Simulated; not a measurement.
# Quasi-harmonic thermodynamics of CdO (Monteponite, Fm-3m)

Aim: the lattice, expansion, heat capacity and bulk modulus of CdO (Monteponite) as it warms.

Experimental results on record:
- heat capacity C_P per formula unit 43.7 J/mol/K near room temperature (given in “High-Throughput Prediction of Finite-Temperature Properties using the Quasi-Harmonic Approximation”, 2016, arXiv:1603.06924)

Calculated with an electronic-structure code; DFT PBEsol, scalar-relativistic, plane waves, PAW.

## 1. The structure

It takes space group Fm-3m (No. 225, cubic). The conventional cell has a = 4.699 Å, b = 4.699 Å, c = 4.699 Å, α = 90.00°, β = 90.00°, γ = 90.00°. Nearest to Cd lie 6 O at 2.35 Å. O has 6 Cd at 2.35 Å nearest. Farther neighbours and most contacts between anions are not listed.

## 2. A first coarse run

Before spending time, one coarse run tells the gap and the pressure of the starting cell.

input.yaml reads:

```yaml
crystal:
  lattice:
    - [0.0, 2.3495, 2.3495]
    - [2.3495, 0.0, 2.3495]
    - [2.3495, 2.3495, 0.0]
  atoms:
    - { symbol: Cd, position: [0.0, 0.0, 0.0] }
    - { symbol: O, position: [0.5, 0.5, 0.5] }
kpoints:
  mp_grid: { grid: [6, 6, 6] }
hamiltonian:
  xc: pbesol
scf:
  occupations: { method: gaussian, width: 0.1 }
  lower_state_search: "off"
output:
  forces: true
  stress: true
  eigenvalues: true
```

Launch:

```console
dft run input.yaml --threads 8 --pin off --max-ram 16384MiB --backend cpu --events-out ev --progress --plain --runs-dir out
```

Numbers of over 12 decimals in the logs are rounded to 6 here.

Output:

```text
Engine: dft, aarch64-unknown-linux-gnu
Pseudopotentials: kind: paw
Pseudopotential: Cd, paw, valence charge 20, recommended cutoff 420 eV (normal), Cd.paw
Pseudopotential: O, paw, valence charge 6, recommended cutoff 420 eV (normal), O.paw
Functional definition: PBEsol
  exchange = pbesol_x
  correlation = pbesol_c
Crystal: 2 atoms, lattice volume = 25.939 Å³
Basis set: ecut = 420 eV, 531 PW (Γ), exchange–correlation on 48×48×48 points (8 copies of the dense FFT grid, shifted against one another)
Bands: 17, of which v1, the nominal top of the filled ones, is band 13 counted from 1 (12 counted from 0)
Symmetry: 48 space group operations
Space group: Fm-3m (ITA 225), of the structure as read, at distance tolerance 3.0e-5 Å
k-points: 16 of 216
Non-local potential: Cd, projectors of the file, l = 0: 3, l = 1: 2, l = 2: 2, l = 3: 1
Non-local potential: O, projectors of the file, l = 0: 2, l = 1: 2, l = 2: 1
PAW form: soft (Blöchl's): semilocal exchange-correlation on the pseudo side does not see the compensation charge
PAW frozen core: Cd, regenerated for the run's functional, and the local potential with it (the file was generated under x = pbe(κ = 0.804, μ = 0.219515), c = pbe(β = 0.066725))
PAW frozen core: O, regenerated for the run's functional, and the local potential with it (the file was generated under x = pbe(κ = 0.804, μ = 0.219515), c = pbe(β = 0.066725))
PAW one-centre angular grid: Cd, 590 points (default); XC on 64 Gauss nodes
PAW one-centre angular grid: O, 110 points (default); XC on 64 Gauss nodes
Initial density: superposition of atomic densities (neutral atoms: chi_scale 0, normalization atom), corrected by the library's trained network
Initial wavefunctions: pseudopotential atomic-orbital guess
Functional: x = pbesol(κ = 0.804, μ = 0.123457), c = pbesol(β = 0.046)
SCF iter   1: F=—  HF=-8744.501010 eV  |F-HF|=—  |Δ(HF+E_count)|=         —  Δρ=1.63e-2  dr2=5.92e-2  ethr=1.77e-3  ⟨swp⟩=4.6  Hψ=1156  notcnv=0
preconditioner: auto → none  [insulator: Δε(μ)=1.360 eV  Ē_g=15.253 eV  σ=0.100 eV  W_gap=0.89  n_scr=14 (ndim 8)  ℏωp=30.9 eV  f_vac=0.000  D(μ)=0.25/eV (n_scr^D=0)  ε∞_Penn≈5.1]
SCF iter   2: F=—  HF=-8744.487374 eV  |F-HF|=—  |Δ(HF+E_count)|=   1.36e-2  Δρ=5.22e-3  dr2=7.39e-3  ethr=2.28e-4  ⟨swp⟩=2.0  Hψ=433  notcnv=0
SCF iter   3: F=—  HF=-8744.485726 eV  |F-HF|=—  |Δ(HF+E_count)|=   1.65e-3  Δρ=1.03e-3  dr2=1.67e-4  ethr=2.84e-5  ⟨swp⟩=2.0  Hψ=331  notcnv=0
SCF iter   4: F=—  HF=-8744.485673 eV  |F-HF|=—  |Δ(HF+E_count)|=   5.21e-5  Δρ=3.10e-4  dr2=1.15e-5  ethr=6.41e-7  ⟨swp⟩=2.5  Hψ=491  notcnv=0
SCF iter   5: F=—  HF=-8744.485667 eV  |F-HF|=—  |Δ(HF+E_count)|=   6.49e-6  Δρ=1.97e-5  dr2=6.85e-8  ethr=4.43e-8  ⟨swp⟩=1.4  Hψ=294  notcnv=0
SCF iter   6: F=-8744.485667 eV  HF=-8744.485667 eV  |F-HF|=4.09e-10  |Δ(HF+E_count)|=   1.80e-9  Δρ=2.12e-6  dr2=3.14e-10  ethr=2.64e-10  ⟨swp⟩=2.0  Hψ=953  notcnv=0
SCF 1 converged in 6 iterations: F = -8744.485667 eV  dr2 = 3.14e-10
  greatest PAW one-centre occupation: 1.000 electrons in one spin orbital (limit 2), on the Cd atom at site 0 (counted from 0), in its partial waves of l = 0
SCF converged after 6 iterations
Free energy (F): -8744.485667 eV
Harris-Foulkes:  -8744.485667 eV  (|F-HF|=4.09e-10)
Internal energy: -8744.484418 eV  (E = F + TS)
E sigma→0 (E₀):  -8744.485042 eV
Entropy (-TS):   -0.001249 eV (-0.625 meV/atom)
Fermi energy:    12.624497 eV
--- Per-component energies (eV) ---
  E_band       = -354.720920
  E_kinetic    = 678.713196
  E_local      = -3034.514186  (includes V_loc(G=0)·N_el)
  E_nonlocal   = 87.202997
  E_hartree    = 1402.879485
  E_xc         = -247.773122
  E_vxc        = -313.857888  (∫ρ·V_xc dr)
  E_paw        = -4167.772334  (= ΣΔE_a)
  E_vpaw       = -578.026885  (= ΣTr[D̂ρ^β])
  E_aug_tail   = 0.002372  (compensation charges beyond the density's cutoff)
  E_ewald      = -3463.600073
  E_core_change = 0.377248  (= ΣΔE_core)
  E_smearing   = -0.001249  (= −TS)
  E_closure    = 0.000000  (closes the sum)
  Σ components = -8744.485667   (vs F -8744.485667, Δ=0.00e0)
--- Forces (eV/Å), atoms counted from 1 ---
  atom   1  Cd    -0.00000000     0.00000000     0.00000000
  atom   2  O      0.00000000    -0.00000000    -0.00000000
  max |Σ_I F_I| component: 1.25e-29 eV/Å
--- Stress (GPa, compression-positive) ---
       -0.753984       0.000000       0.000000
        0.000000      -0.753984      -0.000000
        0.000000       0.000000      -0.753984
  P = ⅓ Tr σ = -0.7540 GPa (-7.540 kbar)
--- Band table (eV; the first three rows and the last of 16) ---
  k-point 0: bands = [... 9 lower, 6.1827, 11.1416, 11.1416, 11.1416, 12.0230, 26.8385, 29.4255, 29.4255]
  k-point 1: bands = [... 9 lower, 6.0938, 9.5979, 11.5124, 11.5124, 13.9862, 24.4029, 27.5618, 27.5618]
  k-point 2: bands = [... 9 lower, 6.3125, 8.7761, 12.2021, 12.2021, 15.9992, 21.0929, 25.2148, 25.2148]
  k-point 15: bands = [... 9 lower, 6.7975, 8.9603, 9.8908, 10.5461, 17.7853, 21.0407, 21.9238, 23.9374]
```

It took 0.74 s on 8 threads of Arm Neoverse V1, shared host; peak memory 0.24 GiB.

Reading the cycles: dr2 is the Hartree energy of the density residual (eV), the measure of convergence; HF is the Harris–Foulkes estimate of the energy, which meets the free energy F at convergence.

Numbers from this step:

- pressure: -0.7540 GPa
- volume per atom: 12.97 Å³/atom
- gap on the k-mesh: 0 eV

The start is under -0.75 GPa at this level and looks like a metal on this mesh.

## 3. Relaxation

Phonons are second derivatives about a minimum, so cell and atoms are relaxed first, inside the symmetry of the start.

input.yaml, as its differences from that of step 2:

```diff
@@ -9,3 +9,3 @@
 kpoints:
-  mp_grid: { grid: [6, 6, 6] }
+  mp_grid: { grid: [16, 16, 16] }
 hamiltonian:
@@ -19 +19,6 @@
   eigenvalues: true
+relax:
+  adjacent_minimum: "off"
+  f_tol: 0.005
+  max_steps: 80
+  cell: { stress_tol: 0.05 }
```

Output:

```text
[...]
Crystal: 2 atoms, lattice volume = 25.939 Å³
Basis set: ecut = 420 eV, 531 PW (Γ), exchange–correlation on 48×48×48 points (8 copies of the dense FFT grid, shifted against one another)
Bands: 17, of which v1, the nominal top of the filled ones, is band 13 counted from 1 (12 counted from 0)
Symmetry: 48 space group operations
[...]
k-points: 145 of 4096
[...]
SCF iter   1: F=—  HF=-8744.499263 eV  |F-HF|=—  |Δ(HF+E_count)|=         —  Δρ=1.63e-2  dr2=5.90e-2  ethr=1.77e-3  ⟨swp⟩=4.7  Hψ=10631  notcnv=0
[...]
SCF iter   6: F=-8744.484135 eV  HF=-8744.484135 eV  |F-HF|=4.40e-10  |Δ(HF+E_count)|=   2.40e-9  Δρ=2.10e-6  dr2=2.94e-10  ethr=3.22e-10  ⟨swp⟩=2.0  Hψ=8642  notcnv=0
SCF 1 converged in 6 iterations: F = -8744.484135 eV  dr2 = 2.94e-10
[...]
relax step   1: F+E_penalty+E_count = -8744.48413513 eV  Δ(F+E_penalty+E_count) = +0.000e0 eV  max|allowed force component| = 8.743e-30 eV/Å  Δτ_max = 0.0000 Å  P = -0.788 GPa  Ω = 25.939 Å³  (6 SCF iters, dr2 threshold 1.00e-7 eV, accepted)
Crystal: 2 atoms, lattice volume = 25.770 Å³
[...]
iter 1 solved again at ethr=2.64e-7 eV; its pass at ethr=3.10e-3 eV (dr2=6.87e-5 eV) is discarded
[...]
SCF iter   6: F=-8744.485015 eV  HF=-8744.485015 eV  |F-HF|=3.64e-12  |Δ(HF+E_count)|=  4.18e-11  Δρ=6.59e-8  dr2=4.90e-13  ethr=1.00e-12  ⟨swp⟩=1.0  Hψ=5675  notcnv=0
SCF 2 converged in 6 iterations: F = -8744.485015 eV  dr2 = 4.90e-13
relax step   2: F+E_penalty+E_count = -8744.48501517 eV  Δ(F+E_penalty+E_count) = -8.800e-4 eV  max|allowed force component| = 1.103e-29 eV/Å  Δτ_max = 0.0000 Å  P = +0.183 GPa  Ω = 25.770 Å³  energy of the carried Pulay correction = +5.576e-4 eV  (6 SCF iters, dr2 threshold 2.00e-7 eV, accepted)
Crystal: 2 atoms, lattice volume = 25.802 Å³
[...]
SCF iter   6: F=-8744.484928 eV  HF=-8744.484928 eV  |F-HF|=5.46e-12  |Δ(HF+E_count)|=  1.82e-12  Δρ=1.07e-8  dr2=7.11e-15  ethr=1.00e-12  ⟨swp⟩=1.0  Hψ=5510  notcnv=0
SCF 3 converged in 6 iterations: F = -8744.484928 eV  dr2 = 7.11e-15
relax step   3: F+E_penalty+E_count = -8744.48492823 eV  Δ(F+E_penalty+E_count) = +8.695e-5 eV  max|allowed force component| = 4.421e-30 eV/Å  Δτ_max = 0.0000 Å  P = -0.002 GPa  Ω = 25.802 Å³  energy of the carried Pulay correction = +4.527e-4 eV  (6 SCF iters, dr2 threshold 8.40e-8 eV, accepted)
[...]
SCF iter   6: F=-8744.484491 eV  HF=-8744.484491 eV  |F-HF|=1.82e-12  |Δ(HF+E_count)|=    0.00e0  Δρ=1.13e-8  dr2=1.07e-14  ethr=1.00e-12  ⟨swp⟩=3.0  Hψ=8555  notcnv=0
SCF 4 converged in 6 iterations: F = -8744.484491 eV  dr2 = 1.07e-14
relax step   4: F+E_penalty+E_count = -8744.48449107 eV  Δ(F+E_penalty+E_count) = +4.372e-4 eV  max|allowed force component| = 5.949e-30 eV/Å  Δτ_max = 0.0000 Å  P = -0.027 GPa  Ω = 25.802 Å³  stress off target by 2.70e-2 GPa  SCF on the basis re-selected at this cell (its energy is not comparable with the rows above)  (6 SCF iters)
basis re-selected at this cell: Δ(F+E_penalty+E_count) = +4.372e-4 eV, ΔP = -0.025 GPa vs the last step (what re-selecting the basis moved, of the pressure what is left beyond the Pulay correction that the steps carried, after the strain that the cell walked since its last selection, with what the two solves' SCF thresholds leave and, on support functions, any second-order correction that the steps lacked; it is no m [...]
SCF converged after 6 iterations
Free energy (F): -8744.484491 eV
[...]
Internal energy: -8744.483893 eV  (E = F + TS)
E sigma→0 (E₀):  -8744.484192 eV
Entropy (-TS):   -0.000598 eV (-0.299 meV/atom)
Fermi energy:    12.721396 eV
[...]
--- Stress (GPa, compression-positive) ---
       -0.027010      -0.000000       0.000000
       -0.000000      -0.027010      -0.000000
        0.000000      -0.000000      -0.027010
  P = ⅓ Tr σ = -0.0270 GPa (-0.270 kbar)
--- Band table (eV; the first three rows and the last of 145) ---
  k-point 0: bands = [... 9 lower, 6.2850, 11.2308, 11.2308, 11.2308, 12.1418, 26.9484, 29.5704, 29.5704]
  k-point 1: bands = [... 9 lower, 6.2529, 10.7494, 11.2900, 11.2900, 12.6804, 26.5575, 29.0102, 29.2044]
  k-point 2: bands = [... 9 lower, 6.1936, 10.0794, 11.4549, 11.4549, 13.5270, 25.4499, 28.3670, 28.3670]
  k-point 144: bands = [... 9 lower, 6.9032, 9.5830, 9.5830, 10.7322, 18.6110, 21.4498, 21.4498, 23.3061]
--- Relaxed structure (3 steps of the walk, 3 accepted, 1 SCFs on fresh bases) ---
  F+E_penalty+E_count = -8744.48449107 eV   max|allowed force component| = 5.949e-30 eV/Å   (the final SCF, on the basis selected at the relaxed cell)
  cell:  # Å, volume = 25.8017 Å³
    - [0, 2.345341, 2.345341]
    - [2.345341, 0, 2.345341]
    - [2.345341, 2.345341, 0]
  atoms:
    - { symbol: Cd, position: [0, 0, 0] }
    - { symbol: O, position: [0.5, 0.5, 0.5] }
```

Wall time 2.4 s (8 threads); peak memory 0.35 GiB; 15 s of CPU time.

Step by step:

```
step  energy less that of the first step (eV)  largest force component (eV/Å)  pressure (GPa)  volume (Å³)
   1                                   0.0000                          0.0000           -0.79        25.94
   2                                  -0.0009                          0.0000            0.18        25.77
   3                                  -0.0008                          0.0000            0.00        25.80
  4*                                  -0.0004                          0.0000           -0.03        25.80
```

Relaxation steps marked * repeat the geometry before them on a plane-wave basis chosen anew for their cell, so energy and pressure can jump there.

The run keeps the 48 symmetry operations that it works with, so distortions that break them were not tested.

```
conventional cell, symmetrised  before  after  change
                         a (Å)   4.699  4.691  -0.2 %
                         b (Å)   4.699  4.691  -0.2 %
                         c (Å)   4.699  4.691  -0.2 %
              volume (Å³/atom)   12.97  12.90  -0.5 %
```

The relaxed structure:

```xyz
2
Lattice="0.0000 2.3453 2.3453 2.3453 0.0000 2.3453 2.3453 2.3453 0.0000" Properties=species:S:1:pos:R:3 pbc="T T T"
Cd    0.0000    0.0000    0.0000
O     2.3453    2.3453    2.3453
```

This step gave:

```
pressure        : -0.02701 GPa
volume per atom : 12.90 Å³/atom
```

The cell shrank by 0.5 % in volume.

## 4. Tight relaxation

The relaxation is repeated with tighter thresholds on force and stress, since phonons are sensitive to what is left; a change of mesh or smearing in the input moves the cell too.

input.yaml, the sections that differ from step 3:

```yaml
crystal:
  lattice:
    - [0.0, 2.3453408959, 2.3453408959]
    - [2.3453408959, 0.0, 2.3453408959]
    - [2.3453408959, 2.3453408959, 0.0]
  atoms:
    - { symbol: Cd, position: [0.0, 0.0, 0.0] }
    - { symbol: O, position: [0.5, 0.5, 0.5] }
scf:
  occupations: { method: methfessel_paxton, width: 0.2 }
  lower_state_search: "off"
relax:
  adjacent_minimum: "off"
  f_tol: 0.001
  max_steps: 60
  cell: { stress_tol: 0.01 }
# kpoints, hamiltonian, output: as in step 3
```

Output:

```text
[...]
Crystal: 2 atoms, lattice volume = 25.802 Å³
Basis set: ecut = 420 eV, 531 PW (Γ), exchange–correlation on 48×48×48 points (8 copies of the dense FFT grid, shifted against one another)
Bands: 17, of which v1, the nominal top of the filled ones, is band 13 counted from 1 (12 counted from 0)
Symmetry: 48 space group operations
[...]
k-points: 145 of 4096
[...]
k-point 144: bands = [... 9 lower, 6.9109, 9.5891, 9.5891, 10.7392, 18.6208, 21.4588, 21.4588, 23.3160]
--- Relaxed structure (3 steps of the walk, 3 accepted, 1 SCFs on fresh bases) ---
[...]
cell:  # Å, volume = 25.7923 Å³
    - [0, 2.345056, 2.345056]
    - [2.345056, 0, 2.345056]
    - [2.345056, 2.345056, 0]
  atoms:
    - { symbol: Cd, position: [0, 0, 0] }
    - { symbol: O, position: [0.5, 0.5, 0.5] }
[key lines of the parts left out:]
SCF converged after 3 iterations
Free energy (F): -8744.483000 eV
Fermi energy:    12.692815 eV
P = ⅓ Tr σ = -0.0018 GPa (-0.018 kbar)
```

The job ended after 2.1 s (8 threads; peak memory 0.34 GiB; 13 s of CPU time).

Little changed from the start: no atom moved by 0.005 Å and no cell edge by 0.1 %.

This step gave:

* pressure: -0.001811 GPa

The residual pressure is -0.0018 GPa, small enough for phonons.

[end of part 1 of 4]

[Logs are printed without paths, hosts, clocks, repeated set-up lines and the standing remarks that a program may print on its own settings, such as how far it seeks lower states.]

[Hosts, paths, dates, database ids (printed as entryN), source tags and the programs' standing remarks are cut or masked in the printed files.]

[A step with changed settings may run another functional than the one named; its input shows which.]

[Pressures of single members of a volume series are the stress at the run's cutoff; with an incomplete basis they can lie off −dE/dV of the same runs, and they are not shown converged.]
